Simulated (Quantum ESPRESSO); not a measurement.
# Monolayer MgWBr4O: surface electronic structure, part 2 of 7

How far below the vacuum do the levels of monolayer MgWBr4O lie, and where along the normal do they sit?

Quantum ESPRESSO 7.5; DFT, PBE, plane waves, ultrasoft GBRV pseudopotentials, scalar-relativistic.

So far. Step 2 (The crystal that the slab is cut from): The run ends at a pressure of -3.20 GPa, with forces up to 1.2 eV/Å.

**3. Relaxation**

System of this step: MgWBr4O. The cell holds 7 atoms: 4 Br, 1 Mg, 1 O and 1 W. Its edges and angles: a = 7.258 Å, b = 7.258 Å, c = 19.473 Å, α = 90.0°, β = 90.0°, γ = 31.8°. It derives from MgWBr4O. How the cell was made: sheets cut from a layered crystal; 1 sheet. Regions: L1, 1 atom (1 Br); L2, 1 atom (1 Br); L3, 1 atom (1 Mg); in, 3 atoms (1 O, 1 W and 1 Br); rest, 1 atom (1 Br). Vacuum lies along c.

The cut or typed positions aren't at rest, and spectra shift with geometry, so the relaxation comes first. A dipole correction cancels the field between unlike faces. A dispersion term is on.

relax.in reads:

```
&control
  calculation = 'vc-relax'
  prefix = 'pes'
  outdir = './tmp'
  pseudo_dir = './pp'
  tprnfor = .true.
  nstep = 45
  forc_conv_thr = 0.00117
  tefield = .true.
  dipfield = .true.
/
&system
  ibrav = 0
  nat = 7
  ntyp = 4
  ecutwfc = 40.0
  ecutrho = 200.0
  occupations = 'smearing'
  nbnd = 37
  smearing = 'fd'
  degauss = 0.00147
  vdw_corr = 'dft-d3'
  dftd3_version = 4
  edir = 3
  emaxpos = 0.98
  eopreg = 0.04
  eamp = 0.0
/
&electrons
  conv_thr = 4.2e-08
  mixing_beta = 0.3
  electron_maxstep = 120
  mixing_mode = 'local-TF'
/
&ions
/
&cell
  cell_dofree = '2Dxy'
/
ATOMIC_SPECIES
Br 79.9040 br_pbe_v1.4.uspp.F.UPF
Mg 24.3050 mg_pbe_v1.4.uspp.F.UPF
O 15.9990 o_pbe_v1.2.uspp.F.UPF
W 183.8400 w_pbe_v1.2.uspp.F.UPF
CELL_PARAMETERS angstrom
 7.258196539 0.000000000 0.000000000
 6.170285002 3.822172155 0.000000000
 0.000000000 0.000000000 19.473059085
ATOMIC_POSITIONS crystal
Br 0.584637616 0.584637616 0.614852501
Br 0.318660551 0.318660551 0.575198620
Mg 0.144088511 0.144088511 0.529551157
O 0.997819782 0.997819782 0.506091930
W 0.471150639 0.471150639 0.496551787
Br 0.647303010 0.647303010 0.435457642
Br 0.385708934 0.385708934 0.385147499
K_POINTS automatic
6 6 1 0 0 0
```

Command:

```bash
> OMP_NUM_THREADS=1 mpirun -n 4 pw.x -nk 4 -in relax.in > relax.out
```

Output:

```text
[banner, memory and clock lines left out]
Program PWSCF v.7.5 starts

          URL

     Presently no symmetry can be used with electric field

     G-vector sticks info

     bravais-lattice index     =            0
     lattice parameter (alat)  =      13.7160  a.u.
     unit-cell volume          =    3645.6062 (a.u.)^3
     number of atoms/cell      =            7
     number of atomic types    =            4
     number of electrons       =        58.00
     number of Kohn-Sham states=           37
     kinetic-energy cutoff     =      40.0000  Ry
     charge density cutoff     =     200.0000  Ry
     scf convergence threshold =      4.2E-08
     mixing beta               =       0.3000
     number of iterations used =            8  local-TF  mixing
     energy convergence thresh.=      1.0E-04
     force convergence thresh. =      1.2E-03
     press convergence thresh. =      5.0E-01
     Exchange-correlation= SLA  PW   PBE  PBE
                           (   1   4   3   4   0   0   0)
     nstep                     =           45

     celldm(1)=  13.716004  celldm(2)=   0.000000  celldm(3)=   0.000000
     celldm(4)=   0.000000  celldm(5)=   0.000000  celldm(6)=   0.000000

     crystal axes: (cart. coord. in units of alat)
               a(1) = (   1.000000   0.000000   0.000000 )
               a(2) = (   0.850113   0.526601   0.000000 )
               a(3) = (   0.000000   0.000000   2.682906 )

     reciprocal axes: (cart. coord. in units 2 pi/alat)
               b(1) = (  1.000000 -1.614340  0.000000 )
               b(2) = (  0.000000  1.898972  0.000000 )
               b(3) = (  0.000000  0.000000  0.372730 )

     PseudoPot. # 1 for Br read from file:
     ./pp/br_pbe_v1.4.uspp.F.UPF
     Pseudo is Ultrasoft + core correction, Zval =  7.0
     Generated by new atomic code, or converted to UPF format
     Using radial grid of  879 points,  6 beta functions with:
                l(1) =   0
                l(2) =   0
                l(3) =   1
[...]
Q(r) pseudized with  8 coefficients,  rinner =    1.100   1.100   1.100
                                                       1.100   1.100

     PseudoPot. # 2 for Mg read from file:
     ./pp/mg_pbe_v1.4.uspp.F.UPF
     Pseudo is Ultrasoft, Zval = 10.0
     Generated by new atomic code, or converted to UPF format
     Using radial grid of  821 points,  7 beta functions with:
[...]
Q(r) pseudized with  8 coefficients,  rinner =    1.200   1.200   1.200
                                                       1.200   1.200

     PseudoPot. # 3 for O  read from file:
     ./pp/o_pbe_v1.2.uspp.F.UPF
     Pseudo is Ultrasoft + core correction, Zval =  6.0
[...]
0.00001087  -0.00004841   0.00000116            1.60       -7.12        0.17
   0.00000407   0.00000116   0.00000454            0.60        0.17        0.67

     Energy error            =      4.6E-03 Ry
     Gradient error          =      8.0E-03 Ry/Bohr
     Cell gradient error     =      7.1E+00 kbar

     number of scf cycles    =   5
     number of bfgs steps    =   4

     enthalpy           old  =    -504.6357991777 Ry
     enthalpy           new  =    -504.6404050617 Ry

     CASE: enthalpy          _new < enthalpy          _old

     new trust radius        =       0.0619811217 bohr
     new conv_thr            =       0.0000000029 Ry

     new unit-cell volume =   3483.10187 a.u.^3 (   516.14245 Ang^3 )
     density =      1.74939 g/cm^3

CELL_PARAMETERS (angstrom)
[...]
0.000000000   0.000000000  19.473059085

ATOMIC_POSITIONS (crystal)
[...]
Br               0.6460609333        0.6460609271        0.4345086936
Br               0.3873145471        0.3873145511        0.3894353333

     XML data file
     NEW-OLD atomic charge density approx. for the potential
     New effective cutoffs (rho, wfc):  212.71   42.71

[...]
per-process dynamical memory:   244.9 Mb

     Self-consistent Calculation

[...]
total energy              =    -504.64124627 Ry
     estimated scf accuracy    <       0.00000002 Ry

     iteration # 10     ecut=    40.00 Ry     beta= 0.30
     Davidson diagonalization with overlap
     ethr =  2.59E-11,  avg # of iterations =  1.6

     negative rho (up, down):  6.722E-02 0.000E+00

     Adding external electric field

     Computed dipole along edir(3) :
        Dipole                0.0776 Ry au,          0.1973 Debye
        Dipole field          0.0003 Ry au,

        Potential amp.       -0.0198 Ry
        Total length         35.3268 bohr

     total energy              =    -504.64124627 Ry
     estimated scf accuracy    <          3.9E-09 Ry

     iteration # 11     ecut=    40.00 Ry     beta= 0.30
     Davidson diagonalization with overlap
     ethr =  6.73E-12,  avg # of iterations =  2.0

     negative rho (up, down):  6.723E-02 0.000E+00

     Adding external electric field

     Computed dipole along edir(3) :
        Dipole                0.0776 Ry au,          0.1971 Debye
        Dipole field          0.0003 Ry au,

        Potential amp.       -0.0198 Ry
        Total length         35.3268 bohr

     End of self-consistent calculation

[...]
k =-0.0018 0.3267 0.0000 ( 15604 PWs)   bands (ev):

[...]
k =-0.0035 0.6534 0.0000 ( 15582 PWs)   bands (ev):

[...]
k = 0.1687 0.0480 0.0000 ( 15589 PWs)   bands (ev):

[...]
k = 0.1670 0.3747 0.0000 ( 15576 PWs)   bands (ev):

[...]
2.0376   2.4820   3.6348   4.1451   4.5420

          k = 0.1723-0.6053 0.0000 ( 15553 PWs)   bands (ev):

[...]
-6.9683  -6.5402  -5.9352  -5.7484  -5.6432  -5.1629  -5.0554  -4.6168
    -4.4512  -4.1995  -3.9935  -3.7323  -1.1769  -0.1850   0.1814   1.1710
     2.0207   2.6399   3.5935   3.9930   4.3250

          k = 0.3410-0.5573 0.0000 ( 15582 PWs)   bands (ev):

   -78.0163 -76.5450 -44.7905
[key lines of the parts left out:]
the Fermi energy is    -1.1501 ev
convergence has been achieved in  13 iterations
```

Wall time 26 min (4 MPI ranks of Intel Xeon Platinum 8375C at 2.90GHz (Ice Lake), shared host).

The run was cut off at the time limit before the relaxation met all its tests.

(Continued in part 3 of 7.)

[Logs are printed without paths, hosts, clocks, repeated set-up lines and the standing remarks that a program may print on its own settings, such as how far it seeks lower states.]

[Hosts, paths, dates, database ids (printed as entryN), source tags and the programs' standing remarks are cut or masked in the printed files.]

[Maps of the electrostatic potential energy from the unnamed code leave out the sawtooth potential of an applied field or a dipole correction, so their vacuum need not be flat; work functions include it.]
